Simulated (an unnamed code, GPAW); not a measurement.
# SrCu2S2 (model structure): convergence and level of theory in optics, part 2 of 2

Settings are changed, step by step, from a base run on SrCu2S2 (model structure). The structure is a model built here, which may or may not match a known phase. It was built so: All Ca replaced by Sr in the P-3m1 structure of CaCu2S2. The cell is first relaxed with the unnamed code.

GPAW 26.7.0; DFT, PBE, plane-wave PAW (GPAW data sets), scalar-relativistic, RPA, optical limit.

So far, electronic dielectric constant ε∞, mean over x, y and z (by symmetry where fewer were run): step 5 (dielectric function, RPA) 8.15.

### Step 9. Bootstrap kernel with scissors of 1.5 eV

A long-range kernel whose strength is iterated with ε.

This step: DFT, PBE, plane-wave PAW (GPAW data sets), scalar-relativistic, linear-response TDDFT with the bootstrap kernel, optical limit (GPAW 26.7.0).

df.py

```python
from gpaw.response.df import DielectricFunction

df = DielectricFunction('full.gpw', frequencies={'type': 'nonlinear', 'domega0': 0.03, 'omega2': 8},
                        ecut=50,
                        eta=0.1,
                        nbands=54,
                        eshift=1.5,
                        txt='df.txt')
for direction in ['x']:
    df.get_dielectric_function(xc='Bootstrap', direction=direction, filename=f'df_{direction}.csv')
```

Run with:

```sh
OMP_NUM_THREADS=1 python df.py
```

Numbers of over 12 decimals in the logs are rounded to 6 here.

What it wrote:

```text
Using integrator: PointIntegrator
NonLinearFrequencyDescriptor(from 0.000 to 58.501 eV, 485 points)
Nonperiodic BCs:  [False False False]
Using integrator: PointIntegrator
NonLinearFrequencyDescriptor(from 0.000 to 58.501 eV, 485 points)
Nonperiodic BCs:  [False False False]

Calculating chi0 body with:
    Ground state adapter containing:
    Number of spins: 1
    Number of kpoints: 864
    Number of irreducible kpoints: 100
    Number of completely occupied states: 22
    Number of partially occupied states: 22

    Linear response parametrization:
    q_c: [0.0, 0.0, 0.0]
[...]
Calculating chi0 optical extensions with:
    Ground state adapter containing:
    Number of spins: 1
    Number of kpoints: 864
    Number of irreducible kpoints: 100
    Number of completely occupied states: 22
    Number of partially occupied states: 22

    Linear response parametrization:
    Number of frequency points: 485
    Planewave cutoff: 50.0
    Number of bands: 54
    Number of planewaves: 67
    Broadening (eta): 0.1
Integrating chi0 head and wings.

Symmetries of q_c:
    Direct symmetries (Uq -> q): 12
    Indirect symmetries (TUq -> q): 0
In total 12 allowed symmetries.

100 groups of equivalent kpoints. 88.425926% reduction.

Integral kind: spectral function wings
```

Numbers from this step:

* electronic dielectric constant ε∞ along x: 6.997
* main peak of Im epsilon, first axis: 4.162 eV

The runs together. Table of Im ε by photon energy; read off at these points:

| photon energy (eV) | base run | bootstrap kernel with scissors of 1.5 eV |
| --- | --- | --- |
| 0.00 | 0 | 0 |
| 0.50 | 0.147 | 0.0254 |
| 1.00 | 0.603 | 0.0571 |
| 1.50 | 1.65 | 0.110 |
| 2.00 | 2.67 | 0.281 |
| 2.50 | 5.99 | 0.926 |
| 3.00 | 6.78 | 2.48 |
| 3.14 | 7.55 | 2.52 |
| 3.50 | 6.87 | 4.24 |
| 4.00 | 6.11 | 9.20 |
| 4.16 | 5.61 | 9.98 |
| 4.50 | 5.58 | 9.04 |
| 5.00 | 4.83 | 8.01 |
| 5.50 | 4.96 | 6.73 |
| 6.00 | 6.35 | 6.25 |
| 6.39 | 6.48 | 5.73 |
| 6.50 | 6.24 | 5.13 |
| 7.00 | 6.13 | 5.60 |
| 7.50 | 5.19 | 6.81 |
| 8.00 | 4.92 | 6.21 |
| 8.50 | 4.22 | 6.02 |
| 9.00 | 3.66 | 4.75 |
| 9.50 | 3.05 | 4.59 |
| 10.00 | 2.50 | 3.82 |
| 10.50 | 2.03 | 3.31 |
| 11.00 | 1.91 | 2.76 |
| 11.50 | 1.59 | 2.27 |
| 12.00 | 1.39 | 1.86 |
| 12.50 | 1.33 | 1.76 |
| 13.00 | 1.17 | 1.48 |
| 13.50 | 1.08 | 1.30 |
| 14.00 | 0.866 | 1.25 |
| 14.50 | 0.683 | 1.11 |

ε∞ along x goes from 8.19 to 7.00. Kernel and scissors change together here, so their effects are mixed.

### Step 10. Broadening, 0.3 eV

Only the lines' width or shape changes, not the transitions.

This step: DFT, PBE, plane-wave PAW (GPAW data sets), scalar-relativistic, RPA, optical limit (GPAW 26.7.0).

df.py

```python
from gpaw.response.df import DielectricFunction

df = DielectricFunction('full.gpw', frequencies={'type': 'nonlinear', 'domega0': 0.03, 'omega2': 8},
                        ecut=50,
                        eta=0.3,
                        nbands=54,
                        txt='df.txt')
for direction in ['x']:
    df.get_dielectric_function(xc='RPA', direction=direction, filename=f'df_{direction}.csv')
```

Run with:

```sh
OMP_NUM_THREADS=1 python df.py
```

What it wrote:

```text
Using integrator: PointIntegrator
NonLinearFrequencyDescriptor(from 0.000 to 58.501 eV, 485 points)
Nonperiodic BCs:  [False False False]
Using integrator: PointIntegrator
NonLinearFrequencyDescriptor(from 0.000 to 58.501 eV, 485 points)
Nonperiodic BCs:  [False False False]

Calculating chi0 body with:
    Ground state adapter containing:
    Number of spins: 1
    Number of kpoints: 864
    Number of irreducible kpoints: 100
    Number of completely occupied states: 22
    Number of partially occupied states: 22

    Linear response parametrization:
    q_c: [0.0, 0.0, 0.0]
[...]
Calculating chi0 optical extensions with:
    Ground state adapter containing:
    Number of spins: 1
    Number of kpoints: 864
    Number of irreducible kpoints: 100
    Number of completely occupied states: 22
    Number of partially occupied states: 22

    Linear response parametrization:
    Number of frequency points: 485
    Planewave cutoff: 50.0
    Number of bands: 54
    Number of planewaves: 67
    Broadening (eta): 0.3
Integrating chi0 head and wings.

Symmetries of q_c:
    Direct symmetries (Uq -> q): 12
    Indirect symmetries (TUq -> q): 0
In total 12 allowed symmetries.

100 groups of equivalent kpoints. 88.425926% reduction.

Integral kind: spectral function wings
```

Read-outs, printed or worked out from the files:

```
electronic dielectric constant ε∞ along x : 8.109
```

The runs together. Im ε against photon energy; read off at these points:

| photon energy (eV) | base run | broadening, 0.3 eV |
| --- | --- | --- |
| 0.00 | 0 | 0 |
| 0.50 | 0.147 | 0.344 |
| 1.00 | 0.603 | 0.956 |
| 1.50 | 1.65 | 1.77 |
| 2.00 | 2.67 | 2.84 |
| 2.50 | 5.99 | 5.12 |
| 3.00 | 6.78 | 6.20 |
| 3.14 | 7.55 | 6.34 |
| 3.22 | 7.24 | 6.37 |
| 3.50 | 6.87 | 6.25 |
| 4.00 | 6.11 | 5.76 |
| 4.50 | 5.58 | 5.42 |
| 5.00 | 4.83 | 5.04 |
| 5.50 | 4.96 | 5.06 |
| 6.00 | 6.35 | 5.84 |
| 6.39 | 6.48 | 5.90 |
| 6.50 | 6.24 | 5.83 |
| 7.00 | 6.13 | 5.67 |
| 7.50 | 5.19 | 5.09 |
| 8.00 | 4.92 | 4.68 |
| 8.50 | 4.22 | 4.14 |
| 9.00 | 3.66 | 3.53 |
| 9.50 | 3.05 | 3.02 |
| 10.00 | 2.50 | 2.55 |
| 10.50 | 2.03 | 2.14 |
| 11.00 | 1.91 | 1.90 |
| 11.50 | 1.59 | 1.63 |
| 12.00 | 1.39 | 1.46 |
| 12.50 | 1.33 | 1.34 |
| 13.00 | 1.17 | 1.20 |
| 13.50 | 1.08 | 1.07 |
| 14.00 | 0.866 | 0.900 |
| 14.50 | 0.683 | 0.764 |

ε∞ along x goes from 8.19 to 8.11.

### Step 11. Runs side by side

Missteps, static runs and runs along another axis are left out of this table.

The series side by side:

| no. | run | electronic dielectric constant ε∞ along x |
| --- | --- | --- |
| 1 | dielectric function, RPA | 8.185 |
| 2 | scissors of 1 eV | 6.693 |
| 3 | bootstrap kernel with scissors of 1.5 eV | 6.997 |
| 4 | broadening, 0.3 eV | 8.109 |

### Step 12. Summary of results

```json
{"electronic dielectric constant ε∞, mean over x, y and z (by symmetry where fewer were run) (RPA)": "8.15"}
```

In words: ε∞, missteps apart, moves most in “scissors of 1 eV, E ∥ x” (-18 %), “bootstrap kernel with scissors of 1.5 eV, E ∥ x” (-15 %) and “local-field cutoff, 15 eV, E ∥ z” (+5 %). It changes by under 1 % in “broadening, 0.3 eV, E ∥ x”. On the mesh the gap is 0.85 eV and the least direct gap 0.85 eV. Across the runs of step 11 the electronic dielectric constant ε∞ along x runs from 6.69 (scissors of 1 eV) to 8.19 (dielectric function, RPA). In the base spectrum excitons and phonon-assisted transitions are missing; PBE gaps are as a rule too small, which pulls the onset down and ε∞ up. Long-range and bootstrap kernels model the attraction of electron and hole only roughly. In this version of GPAW the matrix elements of the optical limit are incomplete, which can lower ε − 1 by up to a tenth where first-row anions or d states rule, and shift it by more in d metals. In the base run the sum runs over mesh points 0.15 Å⁻¹ apart with no interpolation, so peaks are partly noise of the mesh; over so small a direct gap single mesh points weigh heavily, so ε∞, n and their changes from run to run can be far off.

[Machine, clock and banner lines and Python warnings are left out of the logs.]

[Logs are printed without paths, hosts, clocks, repeated set-up lines and the standing remarks that a program may print on its own settings, such as how far it seeks lower states.]

[Hosts, paths, dates, database ids (printed as entryN), source tags and the programs' standing remarks are cut or masked in the printed files.]
